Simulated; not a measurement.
# λ, α²F and ρ(T) of B2Ru (Pmmn)

Question: is the lattice of B2Ru (Pmmn) stable, and if so, what are its coupling constant and resistivity?

Calculated with an electronic-structure code; DFT LDA, scalar-relativistic, plane waves, PAW; PAW set soft_1.

**What experiment says.**

For RuB2 (arc-melted polycrystal), “Possible multigap Type-I superconductivity in the layered Boride RuB2” (2017, arxiv:1709.06954) gives, by low-temperature heat capacity: Sommerfeld coefficient γ (normal-state electronic specific heat coefficient, 250 Oe data) 1.65 ± 0.02 mJ/(mol K²).

## 1. Starting point

It takes space group Pmmn (No. 59, orthorhombic). The conventional cell has a = 2.865 Å, b = 4.645 Å, c = 4.045 Å, α = 90.00°, β = 90.00°, γ = 90.00°. Nearest to B lie 3 B at 1.77 to 1.90 Å and 4 Ru at 2.16 to 2.25 Å. Ru has 8 B at 2.16 to 2.25 Å nearest. Farther neighbours are not listed.

## 2. A first look on a coarse mesh

One cheap point first: pressure, gap and cost.

File input.yaml:

```yaml
crystal:
  lattice:
    - [2.865, 0.0, 0.0]
    - [0.0, 4.645, 0.0]
    - [0.0, 0.0, 4.045]
  atoms:
    - { symbol: B, position: [0.0, 0.809, 0.361] }
    - { symbol: B, position: [0.0, 0.191, 0.361] }
    - { symbol: B, position: [0.5, 0.309, 0.639] }
    - { symbol: B, position: [0.5, 0.691, 0.639] }
    - { symbol: Ru, position: [0.0, 0.0, 0.8492] }
    - { symbol: Ru, position: [0.5, 0.5, 0.1508] }
kpoints:
  mp_grid: { grid: [6, 4, 4] }
hamiltonian:
  xc: lda
  pseudopotentials: { kind: paw, paw: { folder: soft_1 }, xc_functional: pbe }
scf:
  occupations: { method: gaussian, width: 0.1 }
output:
  forces: true
  stress: true
  eigenvalues: true
```

Command:

```sh
dft run input.yaml --threads 8 --pin off --max-ram 20480MiB --backend cpu --events-out ev --progress --plain --runs-dir out
```

Numbers of over 12 decimals in the logs are rounded to 6 here.

Log:

```text
[the first part of the log is left out]
  E_band       = -205.151866
  E_kinetic    = 1121.095880
  E_local      = -3432.905263  (includes V_loc(G=0)·N_el)
  E_nonlocal   = 868.510581
  E_hartree    = 1207.591563
  E_xc         = -470.905621
  E_vxc        = -586.110445  (∫ρ·V_xc dr)
  E_paw        = -7052.559378  (= ΣΔE_a)
  E_vpaw       = -590.918712  (= ΣTr[D̂ρ^β])
  E_aug_tail   = 0.001039  (compensation charges beyond the density's cutoff)
  E_ewald      = -4359.682833
  E_core_change = 1.326706  (= ΣΔE_core)
  E_smearing   = -0.007356  (= −TS)
  E_closure    = -0.000000  (closes the sum)
  Σ components = -12117.534683   (vs F -12117.534683, Δ=0.00e0)
--- Forces (eV/Å), atoms counted from 1 ---
  atom   1  B      0.00000000    -0.48706368     0.14343183
  atom   2  B      0.00000000     0.48706368     0.14343183
  atom   3  B      0.00000000    -0.48706368    -0.14343183
  atom   4  B      0.00000000     0.48706368    -0.14343183
  atom   5  Ru     0.00000000     0.00000000    -0.48414406
  atom   6  Ru     0.00000000     0.00000000     0.48414406
  max |Σ_I F_I| component: 2.17e-19 eV/Å
--- Stress (GPa, compression-positive) ---
      -12.172455       0.000000       0.000000
        0.000000      -7.849571       0.000000
        0.000000       0.000000     -11.370757
  P = ⅓ Tr σ = -10.4643 GPa (-104.643 kbar)
--- Band table (eV; the first three rows and the last of 36) ---
  k-point 0: bands = ["-56.1219", "-56.0903", "-26.4577", "-26.4186", "-26.2273", "-25.9905", "-25.9451", "-25.8795", "3.4316", "7.3775", "8.5351", "10.6167", "10.9518", "12.1139", "12.8545", "13.2878", "13.4163", "14.1675", "14.2563", "15.0719", "15.5357", "16.1795", "17.2634", "19.0525", "21.0872", "21.6098", "21.6476", "22.2749"]
  k-point 1: bands = ["-56.1215", "-56.0904", "-26.4568", "-26.4272", "-26.2241", "-25.9942", "-25.9436", "-25.8806", "3.9242", "7.8097", "8.1628", "9.8064", "11.1027", "12.6390", "12.8671", "13.2417", "13.4861", "13.6821", "13.7268", "15.2058", "15.5452", "15.7145", "17.9169", "18.5002", "20.1376", "21.5191", "21.8834", "22.2177"]
  k-point 2: bands = ["-56.1212", "-56.0907", "-26.4535", "-26.4382", "-26.2208", "-25.9979", "-25.9419", "-25.8818", "4.6454", "7.5982", "7.8825", "10.0089", "10.9998", "11.7729", "12.8951", "13.0543", "13.2258", "14.3288", "14.7864", "14.9619", "15.3970", "15.4272", "16.5383", "18.0866", "20.1520", "21.4465", "21.8494", "22.4175"]
  k-point 35: bands = ["-56.0789", "-56.0789", "-26.4130", "-26.4130", "-26.2569", "-26.2569", "-26.0401", "-26.0401", "8.0787", "8.0787", "8.5246", "8.5246", "10.5615", "10.5615", "13.1810", "13.1810", "13.7654", "13.7654", "14.1341", "14.1341", "14.9237", "14.9237", "18.2302", "18.2302", "18.3596", "18.3596", "23.0552", "23.0552"]
```

The job ended after 0.57 s (8 threads of Arm Neoverse V2, shared host; peak memory 0.38 GiB).

Numbers from this step:

```yaml
pressure: -10.46 GPa
volume_per_atom: 8.972 Å³/atom
metallic_on_mesh: yes
gap_on_the_k_mesh: 0 eV
```

The start is at -10 GPa on this mesh and has no gap.

## 3. Rough relaxation

Large forces or a large pressure at the start call for a first relaxation with loose thresholds.

Changes to input.yaml since step 2:

```diff
@@ -13,3 +13,3 @@
 kpoints:
-  mp_grid: { grid: [6, 4, 4] }
+  mp_grid: { grid: [8, 4, 6] }
 hamiltonian:
@@ -23 +23,6 @@
   eigenvalues: true
+relax:
+  adjacent_minimum: "off"
+  f_tol: 0.05
+  max_steps: 80
+  cell: { stress_tol: 0.5 }
```

Log:

```text
[...]
Crystal: 6 atoms, lattice volume = 53.831 Å³
Basis set: ecut = 420 eV, 1051 PW (Γ)
Bands: 28, of which v1, the nominal top of the filled ones, is band 22 counted from 1 (21 counted from 0)
Symmetry: 8 space group operations
[...]
k-points: 60 of 192
[...]
SCF iter   1: F=—  HF=-12124.566803 eV  |F-HF|=—  |Δ(HF+E_count)|=         —  Δρ=2.02e-1  dr2=3.67e1  ethr=3.10e-3  ⟨swp⟩=5.8  Hψ=6801  notcnv=0
[...]
SCF iter   8: F=-12117.533337 eV  HF=-12117.533337 eV  |F-HF|=1.24e-8  |Δ(HF+E_count)|=   7.35e-8  Δρ=6.20e-6  dr2=2.23e-8  ethr=2.27e-10  ⟨swp⟩=9.8  Hψ=7572  notcnv=0
SCF 1 converged in 8 iterations: F = -12117.533337 eV  dr2 = 2.23e-8
[...]
relax step   1: F+E_penalty+E_count = -12117.53333740 eV  Δ(F+E_penalty+E_count) = +0.000e0 eV  max|allowed force component| = 5.109e-1 eV/Å  Δτ_max = 0.0000 Å  P = -10.418 GPa  Ω = 53.831 Å³  (8 SCF iters, dr2 threshold 1.00e-7 eV, accepted)
Crystal: 6 atoms, lattice volume = 52.121 Å³
Basis set: ecut = 420 eV, 1011 PW (Γ)
[...]
iter 1 solved again at ethr=1.95e-4 eV; its pass at ethr=3.10e-3 eV (dr2=8.59e-2 eV) is discarded
[...]
SCF iter   6: F=-12117.611251 eV  HF=-12117.611251 eV  |F-HF|=3.77e-10  |Δ(HF+E_count)|=   1.42e-7  Δρ=4.51e-6  dr2=3.07e-9  ethr=8.67e-10  ⟨swp⟩=2.7  Hψ=6552  notcnv=0
SCF 2 converged in 6 iterations: F = -12117.611251 eV  dr2 = 3.07e-9
relax step   2: F+E_penalty+E_count = -12117.61125148 eV  Δ(F+E_penalty+E_count) = -7.791e-2 eV  max|allowed force component| = 2.986e-1 eV/Å  Δτ_max = 0.0094 Å  P = -0.506 GPa  Ω = 52.121 Å³  energy of the carried Pulay correction = +3.005e-3 eV  (6 SCF iters, dr2 threshold 6.00e-7 eV, accepted)
Crystal: 6 atoms, lattice volume = 51.987 Å³
Basis set: ecut = 420 eV, 1003 PW (Γ)
[...]
SCF iter   6: F=-12117.620937 eV  HF=-12117.620937 eV  |F-HF|=2.28e-9  |Δ(HF+E_count)|=   6.85e-9  Δρ=2.28e-6  dr2=3.90e-9  ethr=1.07e-10  ⟨swp⟩=1.8  Hψ=4625  notcnv=0
SCF 3 converged in 6 iterations: F = -12117.620937 eV  dr2 = 3.90e-9
relax step   3: F+E_penalty+E_count = -12117.62093708 eV  Δ(F+E_penalty+E_count) = -9.686e-3 eV  max|allowed force component| = 1.399e-1 eV/Å  Δτ_max = 0.0098 Å  P = +0.564 GPa  Ω = 51.987 Å³  energy of the carried Pulay correction = +3.245e-3 eV  (6 SCF iters, dr2 threshold 6.00e-7 eV, accepted)
[...]
relax step   4: F+E_penalty+E_count = -12117.62247725 eV  Δ(F+E_penalty+E_count) = -1.540e-3 eV  max|allowed force component| = 9.768e-2 eV/Å  Δτ_max = 0.0108 Å  P = -0.138 GPa  Ω = 52.081 Å³  energy of the carried Pulay correction = +3.077e-3 eV  (6 SCF iters, dr2 threshold 6.00e-7 eV, accepted)
[...]
relax step   5: F+E_penalty+E_count = -12117.62392802 eV  Δ(F+E_penalty+E_count) = -1.451e-3 eV  max|allowed force component| = 1.124e-2 eV/Å  Δτ_max = 0.0029 Å  P = -0.033 GPa  Ω = 52.086 Å³  energy of the carried Pulay correction = +3.068e-3 eV  (6 SCF iters, dr2 threshold 6.00e-7 eV, accepted)
[...]
SCF iter   6: F=-12117.621105 eV  HF=-12117.621105 eV  |F-HF|=3.64e-12  |Δ(HF+E_count)|=  1.82e-12  Δρ=2.53e-8  dr2=8.73e-14  ethr=1.00e-12  ⟨swp⟩=1.1  Hψ=3681  notcnv=0
SCF 6 converged in 6 iterations: F = -12117.621105 eV  dr2 = 8.73e-14
relax step   6: F+E_penalty+E_count = -12117.62110536 eV  Δ(F+E_penalty+E_count) = +2.823e-3 eV  max|allowed force component| = 1.034e-2 eV/Å  Δτ_max = 0.0000 Å  P = -0.072 GPa  Ω = 52.086 Å³  stress off target by 2.04e-1 GPa  SCF on the basis re-selected at this cell (its energy is not comparable with the rows above)  (6 SCF iters)
basis re-selected at this cell: Δ(F+E_penalty+E_count) = +2.823e-3 eV, ΔP = -0.039 GPa vs the last step (what re-selecting the basis moved, of the pressure what is left beyond the Pulay correction that the steps carried, after the strain that the cell walked since its last selection, with what the two solves' SCF thresholds leave and, on support functions, any second-order correction that the steps lacked; it is no measure of the basis error at this ecutwfc). The dense FFT grid was sized anew with the basis: this SCF ran on 20×32×27 points, the steps before it on 20×32×30, so part of this shift can come from that change (see relax.cell in the input reference). [rest of the remark cut]
SCF converged after 6 iterations
Free energy (F): -12117.621105 eV
[...]
Internal energy: -12117.618509 eV  (E = F + TS)
E sigma→0 (E₀):  -12117.619807 eV
Entropy (-TS):   -0.002596 eV (-0.433 meV/atom)
Fermi energy:    18.026053 eV
[...]
--- Forces (eV/Å), atoms counted from 1 ---
  atom   1  B      0.00000000     0.00439779    -0.00361981
  atom   2  B      0.00000000    -0.00439779    -0.00361981
  atom   3  B      0.00000000     0.00439779     0.00361981
  atom   4  B      0.00000000    -0.00439779     0.00361981
  atom   5  Ru     0.00000000     0.00000000    -0.01034165
  atom   6  Ru     0.00000000     0.00000000     0.01034165
  max |Σ_I F_I| component: 0.00e0 eV/Å
--- Stress (GPa, compression-positive) ---
       -0.203821       0.000000       0.000000
        0.000000       0.109906       0.000000
        0.000000       0.000000      -0.122612
  P = ⅓ Tr σ = -0.0722 GPa (-0.722 kbar)
--- Band table (eV; the first three rows and the last of 60) ---
  k-point 0: bands = [... 18 lower, 14.9172, 15.8148, 16.1755, 16.8142, 18.0127, 19.9360, 22.1715, 22.2041, ... 2 higher]
  k-point 1: bands = [... 18 lower, 14.6682, 15.9602, 16.2211, 16.5681, 18.6129, 19.4848, 21.8341, 22.1791, ... 2 higher]
  k-point 2: bands = [... 18 lower, 14.4723, 15.9608, 15.9954, 16.1434, 18.2121, 19.9603, 19.9840, 22.1383, ... 2 higher]
  k-point 59: bands = [... 18 lower, 14.7775, 14.7775, 15.4575, 15.4575, 18.9819, 18.9819, 19.1343, 19.1343, ... 2 higher]
--- Relaxed structure (5 steps of the walk, 5 accepted, 1 SCFs on fresh bases) ---
  F+E_penalty+E_count = -12117.62110536 eV   max|allowed force component| = 1.034e-2 eV/Å   (the final SCF, on the basis selected at the relaxed cell)
  cell:  # Å, volume = 52.0862 Å³
    - [2.836414, 0.0, 0.0]
    - [0.0, 4.591812, 0.0]
    - [0.0, 0.0, 3.999164]
  atoms:
    - { symbol: B, position: [0, 0.803432, 0.362990] }
    - { symbol: B, position: [0.0, 0.196568, 0.362990] }
    - { symbol: B, position: [0.5, 0.303432, 0.637010] }
    - { symbol: B, position: [0.5, 0.696568, 0.637010] }
    - { symbol: Ru, position: [0, 0, 0.848973] }
    - { symbol: Ru, position: [0.5, 0.5, 0.151027] }
```

The job ended after 3.9 s (8 threads; peak memory 0.44 GiB; 26 s of CPU time).

Relaxation path:

```tsv
step	energy less that of the first step (eV)	largest force component (eV/Å)	pressure (GPa)	volume (Å³)
1	0.0000	0.5109	-10.42	53.83
2	-0.0779	0.2986	-0.51	52.12
3	-0.0876	0.1399	0.56	51.99
4	-0.0891	0.0977	-0.14	52.08
5	-0.0906	0.0112	-0.03	52.09
6*	-0.0878	0.0103	-0.07	52.09
```

Relaxation steps marked * repeat the geometry before them on a plane-wave basis chosen anew for their cell, so energy and pressure can jump there.

Forces are held to the 8 operations that the run works with; a distortion that breaks them can't arise in this run.

```tsv
conventional cell, symmetrised	before	after	change
a (Å)	2.865	2.836	-1.0 %
b (Å)	4.645	4.592	-1.1 %
c (Å)	4.045	3.999	-1.1 %
volume (Å³/atom)	8.97	8.68	-3.2 %
```

The atoms that moved most (Å, as changes of fractional coordinates times the final cell):

```tsv
atom	dx	dy	dz	length
B4	0.000	0.026	-0.008	0.027
B3	0.000	-0.026	-0.008	0.027
B1	0.000	-0.026	0.008	0.027
B2	0.000	0.026	0.008	0.027
```

This step gave:

| Item | Value |
| --- | --- |
| pressure | -0.07218 GPa |
| volume per atom | 8.681 Å³/atom |

The largest force is now 0.010 eV/Å and the largest stress component 0.20 GPa.

## 4. Relaxation

Lattice constant and positions set the bands and the force constants, so the cell is relaxed first.

input.yaml, the sections that differ from step 3:

```yaml
crystal:
  lattice:
    - [2.8364135028, 0.0, 0.0]
    - [0.0, 4.59181189, 0.0]
    - [0.0, 0.0, 3.9991644714]
  atoms:
    - { symbol: B, position: [0.0, 0.8034321225, 0.3629904768] }
    - { symbol: B, position: [0.0, 0.1965678775, 0.3629904768] }
    - { symbol: B, position: [0.5, 0.3034321225, 0.6370095232] }
    - { symbol: B, position: [0.5, 0.6965678775, 0.6370095232] }
    - { symbol: Ru, position: [0.0, 0.0, 0.8489729506] }
    - { symbol: Ru, position: [0.5, 0.5, 0.1510270494] }
kpoints:
  mp_grid: { grid: [10, 6, 6] }
relax:
  adjacent_minimum: "off"
  f_tol: 0.005
  max_steps: 80
  cell: { stress_tol: 0.05 }
# hamiltonian, scf, output: as in step 3
```

Log:

```text
[the first part of the log is left out]
  E_closure    = -0.000000  (closes the sum)
  Σ components = -12117.612776   (vs F -12117.612776, Δ=0.00e0)
--- Forces (eV/Å), atoms counted from 1 ---
  atom   1  B      0.00000000     0.00244774    -0.00003689
  atom   2  B      0.00000000    -0.00244774    -0.00003689
  atom   3  B     -0.00000000     0.00244774     0.00003689
  atom   4  B     -0.00000000    -0.00244774     0.00003689
  atom   5  Ru     0.00000000     0.00000000    -0.00123927
[...]
--- Band table (eV; the first three rows and the last of 96) ---
[...]
--- Relaxed structure (3 steps of the walk, 3 accepted, 1 SCFs on fresh bases) ---
[...]
cell:  # Å, volume = 52.0761 Å³
    - [2.836456, 0, 0]
    - [0, 4.591227, 0]
    - [0, 0, 3.998838]
  atoms:
    - { symbol: B, position: [0, 0.803491, 0.363031] }
    - { symbol: B, position: [0, 0.196509, 0.363031] }
    - { symbol: B, position: [0.5, 0.303491, 0.636969] }
    - { symbol: B, position: [0.5, 0.696509, 0.636969] }
    - { symbol: Ru, position: [0, 0, 0.849143] }
    - { symbol: Ru, position: [0.5, 0.5, 0.150857] }
[key lines of the parts left out:]
P = ⅓ Tr σ = -0.0033 GPa (-0.033 kbar)
```

The job ended after 3.9 s (8 threads; peak memory 0.47 GiB).

Little changed from the start: no atom moved by 0.005 Å and no cell edge by 0.1 %.

Numbers from this step:

```
pressure        : -0.003304 GPa
volume per atom : 8.679 Å³/atom
```

The largest force is now 0.0024 eV/Å and the largest stress component 0.019 GPa.

## 5. Relaxing tightly for phonons

Phonons are second derivatives about the minimum, so the remaining forces must be small: the thresholds are tightened.

File input.yaml:

```yaml
crystal:
  lattice:
    - [2.836456031, 0.0, 0.0]
    - [0.0, 4.5912270061, 0.0]
    - [0.0, 0.0, 3.9988382638]
  atoms:
    - { symbol: B, position: [0.0, 0.8034909456, 0.3630311453] }
    - { symbol: B, position: [0.0, 0.1965090544, 0.3630311453] }
    - { symbol: B, position: [0.5, 0.3034909456, 0.6369688547] }
    - { symbol: B, position: [0.5, 0.6965090544, 0.6369688547] }
    - { symbol: Ru, position: [0.0, 0.0, 0.8491432721] }
    - { symbol: Ru, position: [0.5, 0.5, 0.1508567279] }
kpoints:
  mp_grid: { grid: [10, 6, 8] }
hamiltonian:
  xc: lda
  pseudopotentials: { kind: paw, paw: { folder: soft_1 }, xc_functional: pbe }
scf:
  occupations: { method: methfessel_paxton, width: 0.2 }
output:
  forces: true
  stress: true
  eigenvalues: true
relax:
  adjacent_minimum: "off"
  f_tol: 0.001
  max_steps: 60
  cell: { stress_tol: 0.01 }
```

Log:

```text
[the first part of the log is left out]
  E_closure    = 0.000000  (closes the sum)
  Σ components = -12117.607289   (vs F -12117.607289, Δ=0.00e0)
--- Forces (eV/Å), atoms counted from 1 ---
  atom   1  B      0.00000000    -0.00009221     0.00000623
  atom   2  B      0.00000000     0.00009221     0.00000623
  atom   3  B      0.00000000    -0.00009221    -0.00000623
  atom   4  B      0.00000000     0.00009221    -0.00000623
  atom   5  Ru     0.00000000     0.00000000     0.00002153
[...]
--- Band table (eV; the first three rows and the last of 120) ---
[...]
--- Relaxed structure (6 steps of the walk, 6 accepted, 2 SCFs on fresh bases) ---
[...]
cell:  # Å, volume = 52.0744 Å³
    - [2.831748, 0.0, 0.0]
    - [0.0, 4.596853, 0.0]
    - [0.0, 0.0, 4.000451]
  atoms:
    - { symbol: B, position: [0, 0.804326, 0.362744] }
    - { symbol: B, position: [0, 0.195674, 0.362744] }
    - { symbol: B, position: [0.5, 0.304326, 0.637256] }
    - { symbol: B, position: [0.5, 0.695674, 0.637256] }
    - { symbol: Ru, position: [0, 0, 0.848602] }
    - { symbol: Ru, position: [0.5, 0.500000, 0.151398] }
[key lines of the parts left out:]
P = ⅓ Tr σ = -0.0010 GPa (-0.010 kbar)
```

Wall time 8.1 s (8 threads); peak memory 0.5 GiB.

Relaxation path:

```tsv
step	energy less that of the first step (eV)	largest force component (eV/Å)	pressure (GPa)	volume (Å³)
1	0.0000	0.0459	-0.01	52.08
2	-0.0004	0.0371	-0.02	52.08
3	-0.0006	0.0105	0.04	52.07
4	-0.0006	0.0014	0.00	52.07
5	-0.0006	0.0005	0.00	52.07
6	-0.0006	0.0005	0.00	52.07
7	-0.0006	0.0001	0.00	52.07
8	-0.0006	0.0001	0.00	52.07
```

The log counts 2 steps on a newly chosen plane-wave basis, not all of them marked here; energy and pressure can jump at such steps.

```tsv
conventional cell, symmetrised	before	after	change
a (Å)	2.836	2.832	-0.2 %
b (Å)	4.591	4.597	+0.1 %
c (Å)	3.999	4.000	+0.0 %
volume (Å³/atom)	8.68	8.68	-0.0 %
```

The relaxed structure:

```xyz
6
Lattice="2.8317 0.0000 0.0000 0.0000 4.5969 0.0000 0.0000 0.0000 4.0005" Properties=species:S:1:pos:R:3 pbc="T T T"
B     0.0000    3.6974    1.4511
B     0.0000    0.8995    1.4511
B     1.4159    1.3989    2.5493
B     1.4159    3.1979    2.5493
Ru    0.0000    0.0000    3.3948
Ru    1.4159    2.2984    0.6057
```

This step gave:

| Quantity | Value |
| --- | --- |
| pressure | -0.001018 GPa |

The largest force is now 9.2e-5 eV/Å and the largest stress component 0.0033 GPa, small enough for phonons.

[end of part 1 of 3]

[Logs are printed without paths, hosts, clocks, repeated set-up lines and the standing remarks that a program may print on its own settings, such as how far it seeks lower states.]

[Hosts, paths, dates, database ids (printed as entryN), source tags and the programs' standing remarks are cut or masked in the printed files.]
